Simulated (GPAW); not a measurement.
# Se K-edge XANES of Se on a S site in TiS, part 3 of 3

Aim: near-edge spectra at the defect, next to it and farther off in Se on a S site in TiS.

GPAW 26.7.0; X-ray absorption from dipole matrix elements to empty bands, plane-wave PAW LDA.

So far. Step 5 (Spectrum with XCH, Se atom 13): Main maxima below 26 eV (height): 2.2 eV (1.19), 9.2 eV (1.48), 15.0 eV (0.89) and 20.8 eV (1.13). A K edge sees empty p states; the first features are Se p mixed into the empty d states of the Ti neighbours, and the broad ones above probably into the cations' higher empty bands.

## 7. Spectrum with XCH, Ti atom 11

The holes are 6.8 Å apart. The excited electron is kept in the cell, where it fills the lowest empty states and screens the hole. After the field has converged, empty bands are computed with the density fixed and the dipole matrix elements are summed.

The absorber has 1 S at 2.44 Å, 2 S at 2.47 Å, 2 S at 2.48 Å and 1 Se at 2.57 Å (distorted octahedral; 2.6 Å from the defect atom).

Contents of xas.py:

```python
import numpy as np
from ase import Atoms
from ase.parallel import parprint, paropen
from gpaw import GPAW, PW, FermiDirac, Mixer, MixerDif, setup_paths
from gpaw.test import gen
setup_paths.insert(0, '.')
gen('Ti', name='fch1s', xcname='LDA', corehole=(1, 0, 1), write_xml=True)
from gpaw.mpi import world
world.barrier()

atoms = Atoms('Ti12SeS11',
    cell=[[-3.417, 5.91841761, 0],
     [-3.417, -5.91841761, 0],
     [0, 3.94561174, 8.81833333]],
    scaled_positions=[[0.3825261, 0.6174739, 0.8524223],
     [0.4139429, 0.1342358, 0.8545318],
     [0.8657618, 0.1342382, 0.8545318],
     [0.8657642, 0.5860571, 0.8545318],
     [0.6170735, 0.3829265, 0.1487814],
     [0.6629605, 0.9024288, 0.1418962],
     [0.0975706, 0.9024294, 0.1418967],
     [0.0975712, 0.3370395, 0.1418962],
     [0.4994168, 0.5005832, 0.5017407],
     [0.5023528, 0.0028636, 0.503384],
     [0.9971295, 0.0028705, 0.503384],
     [0.9971364, 0.4976472, 0.503384],
     [0.2269083, 0.7730917, 0.3192733],
     [0.2193874, 0.2754695, 0.3315514],
     [0.7245307, 0.2754693, 0.3315531],
     [0.7245305, 0.7806126, 0.3315514],
     [0.7771894, 0.2228106, 0.6684297],
     [0.7732075, 0.7225729, 0.6719378],
     [0.277427, 0.722573, 0.6719394],
     [0.2774271, 0.2267925, 0.6719378],
     [0.0139155, 0.9860845, 0.9582509],
     [0.0046166, 0.5089312, 0.0132457],
     [0.49107, 0.50893, 0.0132451],
     [0.4910688, 0.9953834, 0.0132457]],
    pbc=True)
atoms.calc = calc = GPAW(legacy_gpaw=True, mode=PW(400, force_complex_dtype=True), xc='LDA', setups={10: 'fch1s'},
    kpts={'size': (3, 3, 3), 'gamma': True}, occupations=FermiDirac(0.1),
    charge=-1, mixer=Mixer(0.1, 5, 50), maxiter=150,
    convergence={'density': 0.0001, 'eigenstates': 1e-6}, txt='scf.txt')
energy = atoms.get_potential_energy() + calc.get_reference_energy()
ef = calc.get_fermi_level()
out = dict(energy=energy, fermi=ef, forces=atoms.get_forces().tolist())
parprint(f'all-electron energy {energy:.4f} eV, Fermi level {ef:.4f} eV')
ev = np.array([[calc.get_eigenvalues(k, s) for k in range(len(calc.get_ibz_k_points()))] for s in range(calc.get_number_of_spins())])
out['homo'], out['lumo'], out['counts'] = ev[ev < ef].max(), ev[ev > ef].min(), sorted(set((ev < ef).sum((0, 2)).tolist()))
out['filled'] = (ev[:, 0] < ef).sum(1).tolist()

from ase.units import Ha
from gpaw.xas import dipole_matrix_elements
nb = int(calc.get_number_of_electrons() / 2) + 227
top, nb = nb, nb + 8 + nb // 12
nscf = calc.fixed_density(kpts={'size': (3, 3, 3), 'gamma': True}, nbands=nb,
    convergence={'bands': top, 'eigenstates': 5e-3}, maxiter=60, txt='nscf.txt')
cell = atoms.cell.array
ops = [cell.T @ U.T @ np.linalg.inv(cell.T) for U in nscf.wfs.kd.symmetry.op_scc]
E = np.arange(-6, 28, 0.1)
fwhm = np.interp(E, [4, 25], [0.94, 3.5])
Y, X, zero, highest = 0, 0, 1e9, 1e9
for spin in range(nscf.get_number_of_spins()):
    wfs = nscf.wfs
    mine = wfs.bd.get_slice()  # this rank's bands
    A = dipole_matrix_elements(wfs.setups[10])
    eps = np.zeros((wfs.kd.nibzkpts, nb))
    d = np.zeros((3, A.shape[1], wfs.kd.nibzkpts, nb), complex)
    for kpt in wfs.kpt_u:
        if kpt.s == spin and 10 in kpt.P_ani:
            eps[kpt.k, mine] = kpt.eps_n * Ha
            d[:, :, kpt.k, mine] = (kpt.weight * wfs.nspins / 2) ** 0.5 * np.inner(A, kpt.P_ani[10])
    world.sum(eps)
    world.sum(d)
    T = np.einsum('amkn,bmkn->abkn', d, d.conj()).real
    T = sum(np.einsum('ai,ijkn,bj->abkn', R, T, R) for R in ops) / len(ops)
    empty = eps > ef
    zero, highest = min(zero, eps[empty].min()), min(highest, eps[:, top - 1].min())
    lines = [(eps, T, empty)] if spin == 0 else lines + [(eps, T, empty)]
for eps, T, empty in lines:
    f = np.einsum('aakn->akn', T).reshape(3, -1)
    x = eps.ravel() - zero
    w = np.interp(x, E, fwhm) / 2.35482
    g = np.exp(-0.5 * ((E[:, None] - x) / w) ** 2) / (w * (2 * np.pi) ** 0.5)
    Y = Y + (f * empty.ravel()) @ g.T
    X = X + (f * ~empty.ravel()) @ g.T
out.update(E=E.round(2).tolist(), xas=Y.tolist(), xes=X.tolist(), zero=zero, valid=highest - zero, nk=len(eps), nb=nb)
for i in range(0, len(E), 10):
    parprint(f'{E[i]:7.2f}', *(f'{v:10.3e}' for v in Y[:, i]))
import json
with paropen('out.json', 'w') as f:
    json.dump(out, f)
```

On the command line:

```console
> OMP_NUM_THREADS=1 mpirun -n 4 gpaw python xas.py
```

Numbers of over 12 decimals in the logs are rounded to 6 here.

Output:

```text
Input parameters:
  charge: -1
  convergence: {density: 0.0001,
                eigenstates: 1e-06}
  kpts: {gamma: True,
         size: (3, 3, 3)}
  maxiter: 150
  mixer: {backend: pulay,
          beta: 0.1,
          method: separate,
          nmaxold: 5,
          weight: 50}
  mode: {ecut: 400.0,
         force_complex_dtype: True,
         name: pw}
  occupations: {fixmagmom: False,
[...]
*d    :     0.333350
--------------------------------

Diagonalizing with gridspacing h=0.050

state   all-electron     PAW
-------------------------------
3s:      -2.983269    -2.983558
3p:      -2.108060    -2.108705
3d:      -0.666650    -0.667242
*f:                   -0.026873
-------------------------------
all-electron energy -458385.7563 eV, Fermi level 10.4981 eV
[...]
26.00  5.479e-07  5.272e-07  5.071e-07
  27.00  5.589e-07  5.248e-07  4.964e-07
[key lines of the parts left out:]
Converged after 26 iterations.
Dipole moment: (-0.000000, -27.654730, -16.240717) |e|*Ang
Free energy:   -193.413205
Fermi level: 10.49813
```

The job ended after 9.9 min (4 MPI ranks of Arm Neoverse N1, shared host; peak memory 0.56 GiB).

The Ti K spectrum, Ti atom 11, excited-electron core hole (neutral cell) (energy from the lowest empty level; intensity scaled to a mean of 1 over the first 20 eV):

```csv
E (eV),isotropic,ε ∥ x,ε ∥ y,ε ∥ z
-2.0,0.00,0.00,0.00,0.00
-1.5,0.00,0.00,0.00,0.00
-1.0,0.00,0.00,0.00,0.00
-0.5,0.02,0.03,0.02,0.02
0.0,0.10,0.12,0.10,0.09
0.5,0.18,0.20,0.17,0.17
1.0,0.22,0.25,0.23,0.18
1.5,0.27,0.29,0.33,0.18
2.0,0.27,0.30,0.35,0.17
2.5,0.30,0.32,0.34,0.22
3.0,0.36,0.39,0.40,0.29
3.5,0.30,0.33,0.34,0.24
4.0,0.30,0.31,0.38,0.21
4.5,0.56,0.60,0.71,0.36
5.0,0.79,0.88,0.91,0.57
5.5,0.85,0.91,0.85,0.78
6.0,0.99,1.02,0.98,0.97
6.5,1.32,1.31,1.32,1.32
7.0,1.66,1.63,1.52,1.82
7.5,1.88,1.90,1.60,2.12
8.0,1.93,2.04,1.74,2.00
8.5,1.86,2.01,1.89,1.68
9.0,1.70,1.79,1.87,1.44
9.5,1.46,1.45,1.62,1.30
10.0,1.25,1.17,1.31,1.25
10.5,1.15,1.04,1.15,1.25
11.0,1.10,0.99,1.08,1.23
11.5,1.04,0.94,1.02,1.14
12.0,0.95,0.85,0.94,1.06
12.5,0.88,0.76,0.87,1.01
13.0,0.85,0.72,0.83,1.00
13.5,0.85,0.75,0.83,0.98
14.0,0.88,0.81,0.87,0.96
14.5,0.92,0.88,0.92,0.96
15.0,0.97,0.94,0.98,0.98
15.5,1.03,1.00,1.03,1.04
16.0,1.10,1.07,1.10,1.13
16.5,1.18,1.16,1.18,1.20
17.0,1.25,1.24,1.27,1.22
17.5,1.29,1.34,1.35,1.18
18.0,1.32,1.43,1.42,1.11
18.5,1.34,1.50,1.46,1.07
19.0,1.35,1.52,1.47,1.07
19.5,1.35,1.49,1.44,1.13
20.0,1.33,1.42,1.38,1.21
20.5,1.30,1.34,1.29,1.27
21.0,1.25,1.25,1.20,1.30
21.5,1.19,1.17,1.11,1.29
22.0,1.14,1.10,1.04,1.27
22.5,1.09,1.05,1.00,1.24
23.0,1.07,1.01,0.98,1.21
23.5,1.06,1.00,0.98,1.19
24.0,1.06,1.02,1.00,1.16
24.5,1.07,1.04,1.03,1.13
25.0,1.08,1.08,1.06,1.10
25.5,1.10,1.12,1.09,1.08
26.0,1.11,1.15,1.11,1.06
26.5,1.11,1.17,1.11,1.05
27.0,1.10,1.17,1.10,1.04
```

Main maxima below 26 eV (height): 3.1 eV (0.36), 7.9 eV (1.93) and 19.2 eV (1.36). A K edge sees empty p states. The first eV above the zero hold little dipole weight, as the lowest empty bands are of d character; the main edge, of 4p character, rises through 0.6 near 5 eV above the zero.

The total-energy difference is 4970.19 eV. One term is added: -22.68 eV, since the hole is spin-paired here and a spin-polarised one costs that much less in the free atom (computed apart). The photon energy is then 4947.51 eV. The tabulated edge of the element is 4966 eV. The functional leaves an error in such absolute values: in the free atom LDA prices this hole 13.2 eV below PBE (computed apart), and PBE is itself good to a few eV.

## 8. Spectrum with XCH, Ti atom 3

The holes are 6.8 Å apart. The excited electron is kept in the cell, where it fills the lowest empty states and screens the hole. After the field has converged, empty bands are computed with the density fixed and the dipole matrix elements are summed.

The absorber has 1 S at 2.35 Å, 2 S at 2.37 Å, 1 S at 2.42 Å and 2 S at 2.63 Å (distorted octahedral; 5.2 Å from the defect atom).

Changes to xas.py since step 7:

```diff
@@ -39,3 +39,3 @@
     pbc=True)
-atoms.calc = calc = GPAW(legacy_gpaw=True, mode=PW(400, force_complex_dtype=True), xc='LDA', setups={10: 'fch1s'},
+atoms.calc = calc = GPAW(legacy_gpaw=True, mode=PW(400, force_complex_dtype=True), xc='LDA', setups={2: 'fch1s'},
     kpts={'size': (3, 3, 3), 'gamma': True}, occupations=FermiDirac(0.1),
@@ -65,3 +65,3 @@
     mine = wfs.bd.get_slice()  # this rank's bands
-    A = dipole_matrix_elements(wfs.setups[10])
+    A = dipole_matrix_elements(wfs.setups[2])
     eps = np.zeros((wfs.kd.nibzkpts, nb))
@@ -69,5 +69,5 @@
     for kpt in wfs.kpt_u:
-        if kpt.s == spin and 10 in kpt.P_ani:
+        if kpt.s == spin and 2 in kpt.P_ani:
             eps[kpt.k, mine] = kpt.eps_n * Ha
-            d[:, :, kpt.k, mine] = (kpt.weight * wfs.nspins / 2) ** 0.5 * np.inner(A, kpt.P_ani[10])
+            d[:, :, kpt.k, mine] = (kpt.weight * wfs.nspins / 2) ** 0.5 * np.inner(A, kpt.P_ani[2])
     world.sum(eps)
```

Output:

```text
Input parameters:
  charge: -1
  convergence: {density: 0.0001,
                eigenstates: 1e-06}
  kpts: {gamma: True,
         size: (3, 3, 3)}
  maxiter: 150
  mixer: {backend: pulay,
          beta: 0.1,
          method: separate,
          nmaxold: 5,
          weight: 50}
  mode: {ecut: 400.0,
         force_complex_dtype: True,
         name: pw}
  occupations: {fixmagmom: False,
[...]
*d    :     0.333350
--------------------------------

Diagonalizing with gridspacing h=0.050

state   all-electron     PAW
-------------------------------
3s:      -2.983269    -2.983558
3p:      -2.108060    -2.108705
3d:      -0.666650    -0.667242
*f:                   -0.026873
-------------------------------
all-electron energy -458385.8298 eV, Fermi level 10.5011 eV
[...]
26.00  5.373e-07  5.190e-07  5.139e-07
  27.00  5.254e-07  5.193e-07  5.331e-07
[key lines of the parts left out:]
Converged after 26 iterations.
Dipole moment: (-0.000000, -28.119409, -16.466915) |e|*Ang
Free energy:   -193.493911
Fermi level: 10.50108
```

The job ended after 9.9 min (4 MPI ranks; peak memory 0.56 GiB).

The Ti K spectrum, Ti atom 3, excited-electron core hole (neutral cell) (energy from the lowest empty level; intensity scaled to a mean of 1 over the first 20 eV):

```csv
E (eV),isotropic,ε ∥ x,ε ∥ y,ε ∥ z
-2.0,0.00,0.00,0.00,0.00
-1.4,0.00,0.00,0.00,0.00
-0.8,0.00,0.00,0.00,0.00
-0.2,0.05,0.06,0.06,0.03
0.4,0.19,0.20,0.26,0.11
1.0,0.27,0.30,0.36,0.16
1.6,0.30,0.36,0.33,0.21
2.2,0.42,0.50,0.36,0.39
2.8,0.51,0.57,0.42,0.53
3.4,0.43,0.51,0.40,0.38
4.0,0.32,0.33,0.35,0.26
4.6,0.59,0.64,0.62,0.51
5.2,0.91,1.04,0.85,0.84
5.8,1.11,1.30,0.97,1.07
6.4,1.42,1.70,1.09,1.45
7.0,1.66,1.79,1.38,1.80
7.6,1.76,1.67,1.61,1.99
8.2,1.72,1.65,1.66,1.85
8.8,1.56,1.51,1.61,1.57
9.4,1.40,1.29,1.43,1.47
10.0,1.25,1.15,1.23,1.38
10.6,1.14,1.06,1.13,1.22
11.2,1.04,0.94,1.11,1.08
11.8,0.96,0.83,1.08,0.98
12.4,0.88,0.76,0.98,0.90
13.0,0.83,0.77,0.88,0.83
13.6,0.83,0.83,0.86,0.78
14.2,0.87,0.91,0.92,0.77
14.8,0.92,0.96,0.99,0.82
15.4,0.97,1.00,1.02,0.91
16.0,1.03,1.07,1.03,1.00
16.6,1.11,1.19,1.06,1.09
17.2,1.21,1.32,1.13,1.16
17.8,1.29,1.43,1.23,1.22
18.4,1.36,1.48,1.32,1.28
19.0,1.39,1.49,1.36,1.33
19.6,1.39,1.47,1.35,1.37
20.2,1.36,1.41,1.31,1.36
20.8,1.29,1.33,1.24,1.31
21.4,1.22,1.23,1.17,1.24
22.0,1.15,1.14,1.11,1.18
22.6,1.10,1.08,1.08,1.14
23.2,1.07,1.05,1.06,1.10
23.8,1.06,1.05,1.07,1.08
24.4,1.07,1.07,1.08,1.07
25.0,1.09,1.11,1.09,1.07
25.6,1.10,1.13,1.10,1.08
26.2,1.12,1.14,1.10,1.10
26.8,1.12,1.13,1.11,1.12
```

Main maxima below 26 eV (height): 2.9 eV (0.51), 7.7 eV (1.76) and 19.3 eV (1.40). A K edge sees empty p states, which here mix into the lowest empty bands, so that weight starts at the zero.

The total-energy difference is 4970.12 eV. With the free-atom term of -22.68 eV for this edge, the photon energy is 4947.44 eV.

## 9. Site by site

```csv
atom,surroundings,onset shift (eV),energy of the highest intensity below 24 eV
11,"1 S at 2.44 Å, 2 S at 2.47 Å, 2 S at 2.48 Å and 1 Se at 2.57 Å (distorted octahedral; 2.6 Å from the defect atom)",+0.00,7.9
3,"1 S at 2.35 Å, 2 S at 2.37 Å, 1 S at 2.42 Å and 2 S at 2.63 Å (distorted octahedral; 5.2 Å from the defect atom)",-0.07,7.7
```

On one energy scale, from the first site's zero:

```csv
E (eV),atom 11,atom 3
-2.0,0.00,0.00
-1.0,0.00,0.00
0.0,0.10,0.11
1.0,0.22,0.28
2.0,0.27,0.39
3.0,0.36,0.50
4.0,0.30,0.33
5.0,0.79,0.86
6.0,0.99,1.25
7.0,1.66,1.68
8.0,1.93,1.74
9.0,1.70,1.48
10.0,1.25,1.24
11.0,1.10,1.06
12.0,0.95,0.93
13.0,0.85,0.82
14.0,0.88,0.86
15.0,0.97,0.95
16.0,1.10,1.04
17.0,1.25,1.19
18.0,1.32,1.33
19.0,1.35,1.40
20.0,1.33,1.37
21.0,1.25,1.26
22.0,1.14,1.14
23.0,1.07,1.07
24.0,1.06,1.07
25.0,1.08,1.09
26.0,1.11,1.11
27.0,1.10,1.12
```

## 10. Results

| Property | Result |
| --- | --- |
| absorber and edge | Se K, atom 13 of the ground-state input (counted from 1) |
| surroundings | 3 Ti at 2.57 Å and 3 Ti at 2.72 Å (distorted trigonal prismatic; the defect atom itself) |
| highest intensity below 24 eV | 9.2 eV above the zero, height 1.48 |

The Se K edge of atom 13, with 3 Ti at 2.57 Å and 3 Ti at 2.72 Å (distorted trigonal prismatic; the defect atom itself), has its highest intensity of the first 24 eV at 9.2 eV above the zero, 1.5 times the mean level of the first 20 eV (Gaussian full width 2.33 eV up to 4 eV, rising linearly to 3.5 eV at 25 eV). The Ti K spectra of the 2 sites differ in shape by up to 7 % r.m.s. after the best shift, and their zeros spread over 0.07 eV. The script folds with a Gaussian, whereas the core hole's own line is a Lorentzian, so the onset is too steep and the first peak too high. The cell shows no gap over 0.35 eV; the host's own band filling, the defect's levels or the functional may be the cause. In so small a cell the defects form an ordered array, and no site is far from one. The mesh is coarse (0.36 Å⁻¹ between points), so small maxima may be mesh ripples.

[Banner, clock and machine lines of the logs are left out without a mark of their own.]

[Logs are printed without paths, hosts, clocks, repeated set-up lines and the standing remarks that a program may print on its own settings, such as how far it seeks lower states.]

[Hosts, paths, dates, database ids (printed as entryN), source tags and the programs' standing remarks are cut or masked in the printed files.]

[Lists of maxima count a maximum above −3 eV only where it reaches 4 % of the highest in the window and stands out from its surroundings by 2 % of it (1.5 % where it reaches 55 %); shoulders and weaker maxima are passed over, and of the rest the first, up to two pre-edge ones and the few strongest are named.]
